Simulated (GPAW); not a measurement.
# Near-edge structure at the K K edge of K (P-1), part 2 of 2

What does one-electron theory with a core hole give for the K K edge of K (P-1)?

GPAW 26.7.0; X-ray absorption from dipole matrix elements to empty bands, plane-wave PAW LDA.

So far. Step 2 (The field without a hole): The mesh shows no gap, so the system is treated as a metal and the core electron is put at the Fermi level (neutral cell).

This is not the structure that K takes at ambient pressure and room temperature (bcc); it is a model or a phase of other conditions.

## 4. Spectrum with XCH, K atom 1

The holes are 6.2 Å apart. In GPAW the data set carries the hole's charge, so charge=0 means a charged cell and charge=-1 a neutral one. The excited electron is kept in the cell, where it fills the lowest empty states and screens the hole. After the field has converged, empty bands are computed with the density fixed and the dipole matrix elements are summed.

The absorber has 4 K at 4.41 Å, 1 K at 4.54 Å, 1 K at 4.57 Å and 2 K at 4.59 Å (8-fold, site symmetry 1).

Input file xas.py:

```python
import numpy as np
from ase import Atoms
from ase.parallel import parprint, paropen
from gpaw import GPAW, PW, FermiDirac, Mixer, MixerDif, setup_paths
from gpaw.test import gen
setup_paths.insert(0, '.')
gen('K', name='fch1s', xcname='LDA', corehole=(1, 0, 1), write_xml=True)
from gpaw.mpi import world
world.barrier()

atoms = Atoms('K4',
    cell=[[-4.41291822, -4.41905266, 0],
     [4.41593128, -4.41905266, 0],
     [-2.14723594, 2.23174849, 8.01012314]],
    scaled_positions=[[0.61956498, 0.25075448, 0.24935986],
     [0.11956498, 0.75075448, 0.24935986],
     [0.88043502, 0.24924552, 0.75064014],
     [0.38043502, 0.74924552, 0.75064014]],
    pbc=True)
atoms.calc = calc = GPAW(legacy_gpaw=True, mode=PW(430, force_complex_dtype=True), xc='LDA', setups={0: 'fch1s'},
    kpts={'size': (3, 3, 2), 'gamma': True}, occupations=FermiDirac(0.1),
    charge=-1, mixer=Mixer(0.1, 5, 50), maxiter=150,
    convergence={'density': 0.0001, 'eigenstates': 1e-6}, txt='scf.txt')
energy = atoms.get_potential_energy() + calc.get_reference_energy()
ef = calc.get_fermi_level()
out = dict(energy=energy, fermi=ef, forces=atoms.get_forces().tolist())
parprint(f'all-electron energy {energy:.4f} eV, Fermi level {ef:.4f} eV')
ev = np.array([[calc.get_eigenvalues(k, s) for k in range(len(calc.get_ibz_k_points()))] for s in range(calc.get_number_of_spins())])
out['homo'], out['lumo'], out['counts'] = ev[ev < ef].max(), ev[ev > ef].min(), sorted(set((ev < ef).sum((0, 2)).tolist()))
out['filled'] = (ev[:, 0] < ef).sum(1).tolist()

from ase.units import Ha
from gpaw.xas import dipole_matrix_elements
nb = int(calc.get_number_of_electrons() / 2) + 188
top, nb = nb, nb + 8 + nb // 12
nscf = calc.fixed_density(kpts={'size': (4, 4, 3), 'gamma': True}, nbands=nb,
    convergence={'bands': top, 'eigenstates': 5e-3}, maxiter=60, txt='nscf.txt')
cell = atoms.cell.array
ops = [cell.T @ U.T @ np.linalg.inv(cell.T) for U in nscf.wfs.kd.symmetry.op_scc]
E = np.arange(-6, 34, 0.1)
fwhm = np.interp(E, [4, 25], [0.9, 3.5])
Y, X, zero, highest = 0, 0, 1e9, 1e9
for spin in range(nscf.get_number_of_spins()):
    wfs = nscf.wfs
    mine = wfs.bd.get_slice()  # this rank's bands
    A = dipole_matrix_elements(wfs.setups[0])
    eps = np.zeros((wfs.kd.nibzkpts, nb))
    d = np.zeros((3, A.shape[1], wfs.kd.nibzkpts, nb), complex)
    for kpt in wfs.kpt_u:
        if kpt.s == spin and 0 in kpt.P_ani:
            eps[kpt.k, mine] = kpt.eps_n * Ha
            d[:, :, kpt.k, mine] = (kpt.weight * wfs.nspins / 2) ** 0.5 * np.inner(A, kpt.P_ani[0])
    world.sum(eps)
    world.sum(d)
    T = np.einsum('amkn,bmkn->abkn', d, d.conj()).real
    T = sum(np.einsum('ai,ijkn,bj->abkn', R, T, R) for R in ops) / len(ops)
    empty = eps > ef
    zero, highest = min(zero, eps[empty].min()), min(highest, eps[:, top - 1].min())
    lines = [(eps, T, empty)] if spin == 0 else lines + [(eps, T, empty)]
for eps, T, empty in lines:
    f = np.einsum('aakn->akn', T).reshape(3, -1)
    x = eps.ravel() - zero
    w = np.interp(x, E, fwhm) / 2.35482
    g = np.exp(-0.5 * ((E[:, None] - x) / w) ** 2) / (w * (2 * np.pi) ** 0.5)
    Y = Y + (f * empty.ravel()) @ g.T
    X = X + (f * ~empty.ravel()) @ g.T
out.update(E=E.round(2).tolist(), xas=Y.tolist(), xes=X.tolist(), zero=zero, valid=highest - zero, nk=len(eps), nb=nb)
for i in range(0, len(E), 10):
    parprint(f'{E[i]:7.2f}', *(f'{v:10.3e}' for v in Y[:, i]))
import json
with paropen('out.json', 'w') as f:
    json.dump(out, f)
```

Launch:

```
$ OMP_NUM_THREADS=1 mpirun -n 4 gpaw python xas.py
```

Numbers of over 12 decimals in the logs are rounded to 6 here.

Output:

```text
Input parameters:
  charge: -1
  convergence: {density: 0.0001,
                eigenstates: 1e-06}
  kpts: {gamma: True,
         size: (3, 3, 2)}
  maxiter: 150
  mixer: {backend: pulay,
          beta: 0.1,
          method: separate,
          nmaxold: 5,
          weight: 50}
  mode: {ecut: 430.0,
         force_complex_dtype: True,
         name: pw}
  occupations: {fixmagmom: False,
                name: fermi-dirac,
                width: 0.1}
  setups: {0: fch1s}

Initialize ...

[... PAW data sets ...]

Reference energy: -61743.490847  # eV

Spin-paired calculation

[... convergence settings ...]
Symmetries present (total): 1
  [... symmetry matrices ...]

18 k-points: 3 x 3 x 2 Monkhorst-Pack grid + [0.000000,0.000000,1/4]
10 k-points in the irreducible part of the Brillouin zone
       k-points in crystal coordinates                weights
   0:     0.00000000    0.00000000    0.00000000          1/18
   1:     0.00000000    0.00000000    0.50000000          1/18
   2:     0.00000000    0.33333333    0.00000000          2/18
   3:     0.00000000    0.33333333    0.50000000          2/18
   4:     0.33333333   -0.33333333    0.00000000          2/18
   5:     0.33333333   -0.33333333    0.50000000          2/18
   6:     0.33333333    0.00000000    0.00000000          2/18
   7:     0.33333333    0.00000000    0.50000000          2/18
   8:     0.33333333    0.33333333    0.00000000          2/18
   9:     0.33333333    0.33333333    0.50000000          2/18

Wave functions: Plane wave expansion
  Cutoff energy: 430.000 eV
  Number of coefficients (min, max): 6308, 6345
  Pulay-stress correction: 0.000000 eV/Ang^3 (de/decut=0.000000)
  Using FFTW library
  Wavefunction extrapolation:
    Improved wavefunction reuse through dual PAW basis

Occupation numbers: Fermi-Dirac:
  width: 0.1000  # eV

Eigensolver
   Davidson(niter=2)

Densities:
  Coarse grid: 30*30*42 grid
  Fine grid: 60*60*84 grid
  Total Charge: 0.000000

Density mixing:
  Method: separate
  Backend: pulay
  Linear mixing parameter: 0.1
  old densities: 5
  Width of damping distribution: 1.1
  Damping of long wavelength oscillations: 50

[... Hamiltonian set-up ...]
Number of atoms: 4
Number of atomic orbitals: 20
Number of bands in calculation: 20
Number of valence electrons: 37
Bands to converge: occupied

... initialized

Initializing position-dependent things.

Density initialized from atomic densities
Creating initial wave functions:
  20 bands from LCAO basis set

       K          K

            K          K

Atomic positions and initial magnetic moments

Positions:
   0 K     -2.162209   -3.289479    1.997403    ( 0.0000,  0.0000,  0.0000)
   1 K      2.252215   -3.289479    1.997403    ( 0.0000,  0.0000,  0.0000)
   2 K     -4.396438   -3.316878    6.012720    ( 0.0000,  0.0000,  0.0000)
   3 K      0.017987   -3.316878    6.012720    ( 0.0000,  0.0000,  0.0000)

Unit cell:
           periodic     x           y           z      points  spacing
  1. axis:    yes   -4.412918   -4.419053    0.000000    30     0.2082
  2. axis:    yes    4.415931   -4.419053    0.000000    30     0.1942
  3. axis:    yes   -2.147236    2.231748    8.010123    42     0.1907

  Lengths:   6.245148   6.247277   8.587980
  Angles:  111.134223  90.413044  89.939961

Effective grid spacing dv^(1/3) = 0.2022

iter:   1   -15.491220
iter:   2   -14.329022   -1.12  -1.03
iter:   3   -12.025137   -0.28  -1.08
iter:   4   -11.650655   -2.01  -1.26
iter:   5   -11.529001   -1.87  -1.38
iter:   6   -11.568117   -1.80  -1.62
iter:   7   -11.535101   -2.33  -1.94
iter:   8   -11.533373   -2.82  -2.45
iter:   9   -11.534546c  -3.21  -2.94
iter:  10   -11.534970c  -3.51  -2.82
iter:  11   -11.535419c  -3.82  -3.16
iter:  12   -11.535552c  -4.00  -3.20
iter:  13   -11.535696c  -4.28  -3.47
iter:  14   -11.535750c  -4.43  -3.56
iter:  15   -11.535750c  -4.54  -3.64
[...]
iter:  18   -11.535420c  -4.43  -4.13c
iter:  19   -11.535300c  -4.31  -4.22c
iter:  20   -11.535205c  -4.24  -4.13c
[...]
iter:  22   -11.535089c  -4.33  -4.07c
iter:  23   -11.535047c  -4.41  -4.05c
[...]
iter:  26   -11.534976c  -4.73  -4.05c
iter:  27   -11.534962c  -4.85  -4.01c
[...]
iter:  29   -11.534945c  -5.06  -3.99
iter:  30   -11.534933c  -5.16  -3.98
iter:  31   -11.534926c  -5.05  -3.86
[...]
iter:  39   -11.534899c  -5.95  -4.30c
iter:  40   -11.534897c  -5.92  -4.28c
iter:  41   -11.534897c  -5.96  -4.26c
iter:  42   -11.534897c  -6.11c -4.33c

Converged after 42 iterations.

Dipole moment: (-0.326199, 0.392318, 0.047841) |e|*Ang

Energy contributions relative to reference atoms: (reference = -61743.490847)

Kinetic:        -12.575937
Potential:      +12.959903
External:        +0.000000
XC:              -9.003718
Entropy (-ST):   -0.159351
Local:           -2.835470
SIC:             +0.000000
--------------------------
Free energy:    -11.614572
Extrapolated:   -11.534897

Showing only first 2 kpts
 Kpt  Band  Eigenvalues  Occupancy
  0    16     -1.73062    2.00000
  0    17      0.48561    1.58137
  0    18      0.86500    0.15672
  0    19      1.56685    0.00015

  1    16     -1.30370    2.00000
  1    17     -0.79987    2.00000
  1    18      1.45130    0.00048
[...]
Fermi level: 0.61852

No gap
No difference between direct/indirect transitions

Forces in eV/Ang:
  0 K    -0.00256   -0.00605    0.00132
  1 K     0.00338   -0.00013    0.00259
  2 K     0.02583    0.02982   -0.00184
  3 K    -0.02669   -0.02339   -0.00211
Scalar-relativistic atomic LDA calculation for K (Potassium, Z=19)
Core hole in 1s state (1s occupation: 1.0)
600 radial gridpoints.
|------------------------------------------------|
|------------------------------------------------|
[... the atom generator's iteration count ...]

Energy contributions:
-------------------------
Kinetic:     +469.366302
XC:           -26.651020
Potential:   -910.221085
-------------------------
Total:       -467.505804

state      eigenvalue         ekin         rmax
-----------------------------------------------
1s^1.0 :  -137.009401   178.002510        0.053
2s^2.0 :   -14.952275    30.996296        0.308
2p^6.0 :   -12.557947    30.837461        0.248
3s^2.0 :    -1.923222     6.111175        1.010
3p^6.0 :    -1.291340     5.210461        1.046
4s^1.0 :    -0.332521     0.861316        3.154
-----------------------------------------------
(units: Bohr and Hartree)

Generating PAW setup
Kinetic energy of the core from tauc = 426.649692
Cutoffs:
rc(s)=2.120
rc(p)=2.090
rc(d)=1.770
rc(vbar)=2.070
rc(comp)=2.090
rc(nct)=2.120

Kinetic energy of the core states: 425.019867
Charge: 1.0
Core electrons: 9.0
Valence electrons: 9.0
Pseudo-core charge: 0.000157
Shape function alpha=2.289
Pseudo-electron charge 6.225162
state    eigenvalue         norm
--------------------------------
3s(2) :    -1.923222     0.851849
4s(1) :    -0.332521     0.979351
3p(6) :    -1.291340     0.590326
*p    :    -0.291340
*d    :     0.000000
--------------------------------

Diagonalizing with gridspacing h=0.050

state   all-electron     PAW
-------------------------------
3s:      -1.923222    -1.923900
3p:      -1.291340    -1.292876
*d:                   -0.316348
*f:                   -0.033378
-------------------------------
all-electron energy -61755.0257 eV, Fermi level 0.6185 eV
[...]
31.00  9.837e-07  9.879e-07  1.009e-06
  32.00  1.026e-06  1.031e-06  9.767e-07
  33.00  1.048e-06  1.051e-06  9.500e-07
```

It took 67 s on 4 MPI ranks of AMD EPYC 9R45 (Zen 5), shared host; peak memory 0.46 GiB; 4.4 min of CPU time.

The K K spectrum, K atom 1, excited-electron core hole (neutral cell) (energy from the lowest empty level; intensity scaled to a mean of 1 over the first 20 eV; polarised curves are means over the symmetry-equivalent atoms):

```
E (eV)  isotropic  ε ∥ x  ε ∥ z
 -2.00       0.00   0.00   0.00
 -1.25       0.00   0.00   0.00
 -0.50       0.13   0.16   0.09
  0.25       0.82   0.82   0.83
  1.00       1.01   0.92   1.18
  1.75       1.46   1.77   0.82
  2.50       0.93   0.86   1.07
  3.25       0.65   0.64   0.67
  4.00       0.47   0.49   0.44
  4.75       0.43   0.40   0.49
  5.50       0.88   0.70   1.24
  6.25       1.67   1.54   1.91
  7.00       2.02   2.09   1.88
  7.75       1.76   1.80   1.69
  8.50       1.17   1.22   1.06
  9.25       0.75   0.86   0.55
 10.00       0.55   0.62   0.40
 10.75       0.54   0.57   0.48
 11.50       0.64   0.64   0.63
 12.25       0.72   0.69   0.78
 13.00       0.84   0.79   0.96
 13.75       1.00   0.95   1.10
 14.50       1.13   1.11   1.17
 15.25       1.19   1.18   1.21
 16.00       1.18   1.16   1.23
 16.75       1.13   1.10   1.19
 17.50       1.08   1.06   1.10
 18.25       1.02   1.04   0.99
 19.00       0.96   0.99   0.90
 19.75       0.90   0.93   0.85
 20.50       0.86   0.88   0.83
 21.25       0.87   0.89   0.83
 22.00       0.90   0.92   0.85
 22.75       0.92   0.94   0.87
 23.50       0.91   0.93   0.89
 24.25       0.90   0.90   0.90
 25.00       0.89   0.88   0.92
 25.75       0.89   0.87   0.94
 26.50       0.89   0.87   0.94
 27.25       0.90   0.87   0.95
 28.00       0.90   0.88   0.95
 28.75       0.91   0.89   0.96
 29.50       0.92   0.90   0.97
 30.25       0.94   0.92   0.98
 31.00       0.96   0.95   0.97
 31.75       0.97   0.98   0.95
```

Main maxima below 30 eV (height): 1.7 eV (1.46), 7.0 eV (2.02) and 15.5 eV (1.19). A K edge sees empty p states on the absorber.

The total-energy difference is 3612.56 eV. One term is added: -19.73 eV, since the hole is spin-paired here and a spin-polarised one costs that much less in the free atom (computed apart). The photon energy is then 3592.83 eV. The tabulated edge of the element is 3608.4 eV. The functional leaves an error in such absolute values: in the free atom LDA prices this hole 11.1 eV below PBE (computed apart), and PBE is itself good to a few eV.

## 5. Supercell without a hole, the energy reference

The cutoff changes for the next run, so it gets a reference energy of its own.

Input file scf.py:

```python
import numpy as np
from ase import Atoms
from ase.parallel import parprint, paropen
from gpaw import GPAW, PW, FermiDirac, Mixer, MixerDif, setup_paths
from gpaw.test import gen
setup_paths.insert(0, '.')
gen('K', name='nch1s', xcname='LDA', corehole=(1, 0, 0), write_xml=True)
from gpaw.mpi import world
world.barrier()

atoms = Atoms('K4',
    cell=[[-4.41291822, -4.41905266, 0],
     [4.41593128, -4.41905266, 0],
     [-2.14723594, 2.23174849, 8.01012314]],
    scaled_positions=[[0.61956498, 0.25075448, 0.24935986],
     [0.11956498, 0.75075448, 0.24935986],
     [0.88043502, 0.24924552, 0.75064014],
     [0.38043502, 0.74924552, 0.75064014]],
    pbc=True)
atoms.calc = calc = GPAW(legacy_gpaw=True, mode=PW(600, force_complex_dtype=True), xc='LDA', setups={0: 'nch1s'},
    kpts={'size': (3, 3, 2), 'gamma': True}, occupations=FermiDirac(0.1),
    charge=0, mixer=Mixer(0.1, 5, 50), maxiter=150,
    convergence={'density': 0.0001, 'eigenstates': 1e-6}, txt='scf.txt')
energy = atoms.get_potential_energy() + calc.get_reference_energy()
ef = calc.get_fermi_level()
out = dict(energy=energy, fermi=ef, forces=atoms.get_forces().tolist())
parprint(f'all-electron energy {energy:.4f} eV, Fermi level {ef:.4f} eV')
ev = np.array([[calc.get_eigenvalues(k, s) for k in range(len(calc.get_ibz_k_points()))] for s in range(calc.get_number_of_spins())])
out['homo'], out['lumo'], out['counts'] = ev[ev < ef].max(), ev[ev > ef].min(), sorted(set((ev < ef).sum((0, 2)).tolist()))
out['filled'] = (ev[:, 0] < ef).sum(1).tolist()
import json
with paropen('out.json', 'w') as f:
    json.dump(out, f)
```

Launch:

```
$ OMP_NUM_THREADS=1 mpirun -n 4 gpaw python scf.py
```

Output:

```text
Input parameters:
  convergence: {density: 0.0001,
                eigenstates: 1e-06}
  kpts: {gamma: True,
         size: (3, 3, 2)}
  maxiter: 150
  mixer: {backend: pulay,
          beta: 0.1,
          method: separate,
          nmaxold: 5,
          weight: 50}
  mode: {ecut: 600.0,
         force_complex_dtype: True,
         name: pw}
  occupations: {fixmagmom: False,
                name: fermi-dirac,
[...]
3s(2) :    -1.292727     0.968078
4s(1) :    -0.089213     0.996153
3p(6) :    -0.692304     0.721542
*p    :     0.307696
*d    :     0.000000
--------------------------------

Diagonalizing with gridspacing h=0.050

state   all-electron     PAW
-------------------------------
3s:      -1.292727    -1.293301
3p:      -0.692304    -0.693571
*d:                    0.006385
*f:                    0.053587
-------------------------------
all-electron energy -65367.7021 eV, Fermi level 0.7248 eV
[key lines of the parts left out:]
Converged after 14 iterations.
Dipole moment: (-0.000000, -0.000000, -0.000000) |e|*Ang
Free energy:     -5.097441
Fermi level: 0.72478
```

Run time: 6 s. Hardware: 4 MPI ranks; peak memory 0.22 GiB.

Reference energy: -65367.702 eV with the cores included.

## 6. Spectrum with XCH, K atom 1

A test of how far the result depends on this setting.

Changed against the first core-hole run: cutoff (eV) to 600.

xas.py: that of step 4 with these lines changed.

```diff
@@ -19,3 +19,3 @@
     pbc=True)
-atoms.calc = calc = GPAW(legacy_gpaw=True, mode=PW(430, force_complex_dtype=True), xc='LDA', setups={0: 'fch1s'},
+atoms.calc = calc = GPAW(legacy_gpaw=True, mode=PW(600, force_complex_dtype=True), xc='LDA', setups={0: 'fch1s'},
     kpts={'size': (3, 3, 2), 'gamma': True}, occupations=FermiDirac(0.1),
```

Launch:

```
$ OMP_NUM_THREADS=1 mpirun -n 4 gpaw python xas.py
```

Output:

```text
Input parameters:
  charge: -1
  convergence: {density: 0.0001,
                eigenstates: 1e-06}
  kpts: {gamma: True,
         size: (3, 3, 2)}
  maxiter: 150
  mixer: {backend: pulay,
          beta: 0.1,
          method: separate,
          nmaxold: 5,
          weight: 50}
  mode: {ecut: 600.0,
         force_complex_dtype: True,
         name: pw}
  occupations: {fixmagmom: False,
[...]
*p    :    -0.291340
*d    :     0.000000
--------------------------------

Diagonalizing with gridspacing h=0.050

state   all-electron     PAW
-------------------------------
3s:      -1.923222    -1.923900
3p:      -1.291340    -1.292876
*d:                   -0.316348
*f:                   -0.033378
-------------------------------
all-electron energy -61755.1486 eV, Fermi level 0.6182 eV
[...]
32.00  1.025e-06  1.030e-06  9.755e-07
  33.00  1.046e-06  1.050e-06  9.489e-07
[key lines of the parts left out:]
Converged after 40 iterations.
Dipole moment: (-0.326210, 0.392486, 0.048435) |e|*Ang
Free energy:    -11.737500
Fermi level: 0.61816
```

Wall time 1.9 min (4 MPI ranks); peak memory 0.66 GiB; 7.6 min of CPU time.

| E (eV) | first run | this run |
| --- | --- | --- |
| -2.0 | 0.00 | 0.00 |
| -1.0 | 0.01 | 0.01 |
| 0.0 | 0.60 | 0.60 |
| 1.0 | 1.01 | 1.01 |
| 2.0 | 1.33 | 1.33 |
| 3.0 | 0.76 | 0.76 |
| 4.0 | 0.47 | 0.47 |
| 5.0 | 0.51 | 0.51 |
| 6.0 | 1.43 | 1.43 |
| 7.0 | 2.02 | 2.02 |
| 8.0 | 1.57 | 1.57 |
| 9.0 | 0.86 | 0.86 |
| 10.0 | 0.55 | 0.54 |
| 11.0 | 0.57 | 0.57 |
| 12.0 | 0.69 | 0.69 |
| 13.0 | 0.84 | 0.84 |
| 14.0 | 1.05 | 1.05 |
| 15.0 | 1.18 | 1.18 |
| 16.0 | 1.18 | 1.18 |
| 17.0 | 1.11 | 1.11 |
| 18.0 | 1.04 | 1.04 |
| 19.0 | 0.96 | 0.96 |
| 20.0 | 0.88 | 0.88 |
| 21.0 | 0.86 | 0.86 |
| 22.0 | 0.90 | 0.90 |
| 23.0 | 0.92 | 0.92 |
| 24.0 | 0.91 | 0.91 |
| 25.0 | 0.89 | 0.89 |
| 26.0 | 0.89 | 0.89 |
| 27.0 | 0.90 | 0.90 |
| 28.0 | 0.90 | 0.90 |
| 29.0 | 0.91 | 0.91 |
| 30.0 | 0.94 | 0.93 |
| 31.0 | 0.96 | 0.95 |
| 32.0 | 0.97 | 0.97 |

Against the first run the r.m.s. difference is 0 %. The highest intensity below 24 eV stays at 7.0 eV.

The photon energy of the zero moves by -0.01 eV.

## 7. What came out

```
absorber and edge                               : K K, atom 1 of the ground-state input (counted from 1)
surroundings                                    : 4 K at 4.41 Å, 1 K at 4.54 Å, 1 K at 4.57 Å and 2 K at 4.59 Å (8-fold, site symmetry 1)
highest intensity below 24 eV                   : 7.0 eV above the zero, height 2.02
photon energy of the zero, with the added terms : 3592.8 eV (raw 3612.6 eV; LDA puts this hole about 11 eV below PBE, itself good to a few eV)
```

The K K edge of atom 1, with 4 K at 4.41 Å, 1 K at 4.54 Å, 1 K at 4.57 Å and 2 K at 4.59 Å (8-fold, site symmetry 1), has its highest intensity of the first 24 eV at 7.0 eV above the zero, near 3600 eV in photon energy (LDA puts this hole about 11 eV below PBE, itself good to a few eV), 2.0 times the mean level of the first 20 eV (Gaussian full width 0.9 eV up to 4 eV, rising linearly to 3.5 eV at 25 eV). Changing the cutoff (eV) to 600 alters the shape by 0 % r.m.s., so this setting is converged. At the K K edge of atom 1 polarisation matters most near 1.7 eV, where the curves differ by 1.0 on this scale. The holes are only 6.2 Å apart, so the shape is probably not converged with cell size; no larger cell was run here. The mesh is coarse (0.27 Å⁻¹ between points), so small maxima may be mesh ripples. The structure is a computed Materials Project entry and may be a hypothetical form.

[Banner, clock and machine lines of the logs are left out without a mark of their own.]

[Logs are printed without paths, hosts, clocks, repeated set-up lines and the standing remarks that a program may print on its own settings, such as how far it seeks lower states.]

[Hosts, paths, dates, database ids (printed as entryN), source tags and the programs' standing remarks are cut or masked in the printed files.]

[Lists of maxima count a maximum above −3 eV only where it reaches 4 % of the highest in the window and stands out from its surroundings by 2 % of it (1.5 % where it reaches 55 %); shoulders and weaker maxima are passed over, and of the rest the first, up to two pre-edge ones and the few strongest are named.]
